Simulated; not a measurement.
**Cost against accuracy in the optics of TaC**

Settings are changed, step by step, from a base run on TaC. The cell comes from an older database entry, whose edges can differ from later determinations, mostly by under a per cent.

Main program and level: unnamed code; DFT, PBE, plane-wave PAW, default files, scalar-relativistic, independent-particle optical response without local fields.

Report form: the programs' logs are mostly left out.

The database entry behind the starting cell differs from later determinations by our own check (0.1 to 0.3 % short, probably kX units), so it need not match the best structure at ambient conditions.

## Step 1: Set-up

It takes space group Fm-3m (No. 225, cubic). Conventional cell: a = 4.446 Å, b = 4.446 Å, c = 4.446 Å, α = 90.00°, β = 90.00°, γ = 90.00°. Nearest to Ta lie 6 C at 2.22 Å. Nearest to C lie 6 Ta at 2.22 Å. Farther neighbours are not listed.

## Step 2: Spectrum

With the density converged, the vertical transitions are summed over the zone.

Input file input.yaml:

```yaml
crystal:
  lattice:
    - [0.0, 2.223, 2.223]
    - [2.223, 0.0, 2.223]
    - [2.223, 2.223, 0.0]
  atoms:
    - { symbol: Ta, position: [0.0, 0.0, 0.0] }
    - { symbol: C, position: [0.5, 0.5, 0.5] }
kpoints:
  mp_grid: { grid: [11, 11, 11] }
scf:
  occupations: { method: fermi_dirac, width: 0.1 }
hamiltonian:
  xc: pbe
  pseudopotentials: { kind: paw }
output:
  optics:
    e_range: [0, 20]
    de: 0.05
    sigma: 0.1
    drude_damping: 0.2
    nscf_kmesh: { grid: [15, 15, 15] }
    bands: auto
```

Command:

```console
> dft run input.yaml --threads 2 --pin off --max-ram 5120MiB --backend cpu --events-out ev --progress --plain --runs-dir out
```

Wall time 18 s (2 threads of Arm Neoverse V2, shared host); peak memory 0.77 GiB; 34 s of CPU time.

Read-outs, printed or worked out from the files:

```
main peak of the optical conductivity above 1 eV, first axis : 8.855 eV
Drude plasma energy, first axis                              : 8.287 eV
bands summed                                                 : 41
spectra valid up to                                          : 56.0356 eV
program's estimate of the k-sum error in Im epsilon          : 0.44 %
electrons in the f-sum                                       : 16.53
```

The Im ε, any direction has structure finer than the step of the table below, so its rows give means over 0.5 eV, whole bins alone (the curve runs from 0.3 to 20 eV). Peaks (eV: height): 4.75: 18.7, 8.85: 12.5, 11.70: 6.72.

The Im ε, any direction by photon energy; means over each step:

photon energy (eV), Im ε, any direction and a bar:
```
      1.0         26 ##############################
      1.5         14 ################
      2.0         10 ###########
      2.5          7 #######
      3.0          6 #######
      3.5          7 ########
      4.0         10 ##########
      4.5         16 ###################
      5.0         16 ###################
      5.5         12 ##############
      6.0         10 ############
      6.5          9 ##########
      7.0         10 ###########
      7.5          8 #########
      8.0          6 #######
      8.5          7 ########
      9.0          9 ##########
      9.5          4 ####
     10.0          5 ######
     10.5          5 #####
     11.0          4 ####
     11.5          5 #####
     12.0          5 ######
     12.5          5 ####
     13.0          3 ###
     13.5          3 ##
     14.0          2 #
     14.5          2 #
     15.0          2 #
     15.5          1 #
     16.0          1 
     16.5          1 
     17.0          1 
     17.5          1 
     18.0          1 #
     18.5          1 #
     19.0          1 
     19.5          1
```

## Step 3: Strain, x +3.0 %

Deforming the cell changes overlaps and with them gaps and oscillator strengths.

Changes to input.yaml since step 2:

```diff
@@ -3,4 +3,4 @@
     - [0.0, 2.223, 2.223]
-    - [2.223, 0.0, 2.223]
-    - [2.223, 2.223, 0.0]
+    - [2.28969, 0.0, 2.223]
+    - [2.28969, 2.223, 0.0]
   atoms:
```

It took 60 s on 2 threads; peak memory 1.2 GiB.

Numbers from this step:

```
main peak of the optical conductivity above 1 eV, first axis : 4.479 eV
Drude plasma energy, first axis                              : 7.989 eV
spectra valid up to                                          : 54.8224 eV
program's estimate of the k-sum error in Im epsilon          : 0.33 %
electrons in the f-sum                                       : 16.49
```

The atoms keep their fractional positions in the strained cell; they aren't relaxed.

The conductivity's main peak above 1 eV, at 8.86 eV before, now lies at 4.48 eV and the Drude plasma energy along the first axis goes from 8.29 to 7.99 eV, at 3.4 times the base run's time.

## Step 4: Settings drawn wide

A setting or two is moved away from the usual value to see whether the spectrum cares.

Changes to input.yaml since step 3:

```diff
@@ -3,4 +3,4 @@
     - [0.0, 2.223, 2.223]
-    - [2.28969, 0.0, 2.223]
-    - [2.28969, 2.223, 0.0]
+    - [2.223, 0.0, 2.223]
+    - [2.223, 2.223, 0.0]
   atoms:
@@ -23 +23,2 @@
     bands: auto
+accuracy: low
```

Elapsed: 18 s, on 2 threads; peak memory 0.77 GiB; 34 s of CPU time.

The run finished with changed settings (accuracy = "low"); it serves as a test.

The conductivity's main peak above 1 eV stays at 8.86 eV and the Drude plasma energy along the first axis stays at 8.29 eV, at about the same cost.

The Im ε, sound run = this run has structure finer than the step of the table below, so its rows give means over 0.5 eV, whole bins alone (the curve runs from 0.3 to 20 eV). Peaks (eV: height): 4.75: 18.7, 8.85: 12.5, 11.70: 6.72.

The runs together. The Im ε, sound run = this run by photon energy; means over each step:

```tsv
photon energy (eV)	Im ε, sound run = this run
1.0	25.6
1.5	14.3
2.0	10.3
2.5	6.71
3.0	6.45
3.5	7.20
4.0	9.52
4.5	16.4
5.0	16.2
5.5	12.2
6.0	10.4
6.5	9.18
7.0	10.2
7.5	8.17
8.0	6.46
8.5	7.25
9.0	9.12
9.5	4.23
10.0	5.49
10.5	4.97
11.0	3.77
11.5	5.09
12.0	5.50
12.5	4.56
13.0	3.30
13.5	2.75
14.0	2.06
14.5	2.11
15.0	1.99
15.5	1.34
16.0	0.935
16.5	0.875
17.0	0.907
17.5	1.03
18.0	1.33
18.5	1.39
19.0	1.08
19.5	0.989
```

## Step 5: Another setting tried

In this try the input is made faulty on purpose, to show what that does.

Changes to input.yaml since step 4:

```diff
@@ -12,2 +12,3 @@
   occupations: { method: fermi_dirac, width: 0.1 }
+  max_iter: 60
 hamiltonian:
@@ -23,2 +24,3 @@
     bands: auto
-accuracy: low
+basis:
+  ecutwfc: 120
```

Wall time 12 s (2 threads); peak memory 0.65 GiB.

The run finished. A setting was moved off its sound value on purpose, so it serves as a test and not as the result.

The fault put into the input: a cutoff far too low (basis = {"ecutwfc": 120}).

The cure is to go back to the base run's input.

The conductivity's main peak above 1 eV, at 8.86 eV before, now lies at 7.24 eV and the Drude plasma energy along the first axis goes from 8.29 to 8.57 eV, in 70 % of the base run's time.

The Im ε has structure finer than the step of the table below, so its rows give means over 0.5 eV, whole bins alone (the curve runs from 0.3 to 20 eV). Peaks (eV: height): sound run 4.75: 18.7, 8.85: 12.5, 11.70: 6.72; this run 4.05: 18.9, 7.20: 13.0, 9.05: 9.96.

The runs together. Table of Im ε by photon energy; means over each step:

```tsv
photon energy (eV)	sound run	this run
1.0	25.6	32.1
1.5	14.3	12.2
2.0	10.3	8.19
2.5	6.71	8.67
3.0	6.45	8.68
3.5	7.20	12.2
4.0	9.52	17.5
4.5	16.4	15.5
5.0	16.2	16.2
5.5	12.2	14.1
6.0	10.4	12.0
6.5	9.18	10.2
7.0	10.2	11.9
7.5	8.17	10.8
8.0	6.46	7.63
8.5	7.25	7.32
9.0	9.12	8.56
9.5	4.23	3.97
10.0	5.49	3.05
10.5	4.97	3.21
11.0	3.77	3.29
11.5	5.09	3.59
12.0	5.50	2.69
12.5	4.56	3.18
13.0	3.30	2.62
13.5	2.75	1.83
14.0	2.06	1.92
14.5	2.11	1.78
15.0	1.99	1.33
15.5	1.34	1.19
16.0	0.935	1.26
16.5	0.875	1.43
17.0	0.907	1.18
17.5	1.03	0.896
18.0	1.33	0.781
18.5	1.39	0.806
19.0	1.08	0.905
19.5	0.989	1.19
```

## Step 6: Settings drawn wide

Changes to input.yaml since step 5:

```diff
@@ -12,3 +12,3 @@
   occupations: { method: fermi_dirac, width: 0.1 }
-  max_iter: 60
+  algorithm: direct_min
 hamiltonian:
@@ -24,3 +24,2 @@
     bands: auto
-basis:
-  ecutwfc: 120
+accuracy: medium
```

Elapsed: 19 s, on 2 threads; peak memory 0.77 GiB; 36 s of CPU time.

Read-outs, printed or worked out from the files:

- main peak of the optical conductivity above 1 eV, first axis: 8.855 eV
- Drude plasma energy, first axis: 8.287 eV
- spectra valid up to: 56.0356 eV
- program's estimate of the k-sum error in Im epsilon: 0.44 %
- electrons in the f-sum: 16.53

The Im ε has structure finer than the step of the table below, so its rows give means over 0.5 eV, whole bins alone (the curve runs from 0.3 to 20 eV). Peaks (eV: height): base run 4.75: 18.7, 8.85: 12.5, 11.70: 6.72; settings drawn wide 4.75: 18.7, 8.85: 12.5, 11.70: 6.72.

The runs together. Im ε against photon energy; means over each step:

```tsv
photon energy (eV)	base run	settings drawn wide
1.0	25.6	25.6
1.5	14.3	14.3
2.0	10.3	10.3
2.5	6.71	6.71
3.0	6.45	6.45
3.5	7.20	7.20
4.0	9.52	9.52
4.5	16.4	16.4
5.0	16.2	16.2
5.5	12.2	12.2
6.0	10.4	10.4
6.5	9.18	9.18
7.0	10.2	10.2
7.5	8.17	8.17
8.0	6.46	6.46
8.5	7.25	7.25
9.0	9.12	9.12
9.5	4.23	4.23
10.0	5.49	5.49
10.5	4.97	4.97
11.0	3.77	3.77
11.5	5.09	5.09
12.0	5.50	5.50
12.5	4.56	4.56
13.0	3.30	3.30
13.5	2.75	2.75
14.0	2.06	2.06
14.5	2.11	2.11
15.0	1.99	1.99
15.5	1.34	1.34
16.0	0.935	0.935
16.5	0.875	0.875
17.0	0.907	0.907
17.5	1.03	1.03
18.0	1.33	1.33
18.5	1.39	1.39
19.0	1.08	1.08
19.5	0.989	0.989
```

The conductivity's main peak above 1 eV stays at 8.86 eV and the Drude plasma energy along the first axis stays at 8.29 eV, at about the same cost.

## Step 7: The ladder

Missteps, static runs and runs along another axis are left out of this table.

Times are for 2 threads of Arm Neoverse V2, shared host. Results by setting:

```tsv
no.	run	main peak of the optical conductivity above 1 eV, first axis (eV)	Drude plasma energy, first axis (eV)	time	memory (GiB)
1	spectrum	8.855	8.287	18 s	0.77
2	strain, x +3.0 %	4.479	7.989	60 s	1.2
3	settings drawn wide	8.855	8.287	19 s	0.77
```

## Step 8: Outcome

| Item | Value |
| --- | --- |
| main peak of the optical conductivity above 1 eV, first axis | 8.86 eV |
| Drude plasma energy, first axis | 8.29 eV |

**Reading.** The Drude plasma energy along the first axis, missteps apart, moves most in “strain, x +3.0 %” (-4 %). It changes by under 1 % in “settings drawn wide”. Along x the bare Drude plasma energy is 8.3 eV; Re ε first rises through zero at 2.61 eV, far lower, because interband transitions screen the carriers. Im ε is 6.4 there, so the loss peak at that energy is weak. In the base run ε includes the program's bounded estimate of what the bands above those summed add. The carriers' damping of 0.2 eV is typed, not computed; at 0.8 eV the carriers give 73 % of Im ε along the first axis; the rest comes from the sum over bands, which at low energy also holds close bands and the noise of the mesh. Spin-orbit coupling is left out although heavy atoms are present. The Fermi-Dirac width of 0.1 eV acts as an electron temperature of 1200 K in the carriers' term.

[Logs are printed without paths, hosts, clocks, repeated set-up lines and the standing remarks that a program may print on its own settings, such as how far it seeks lower states.]

[Hosts, paths, dates, database ids (printed as entryN), source tags and the programs' standing remarks are cut or masked in the printed files.]
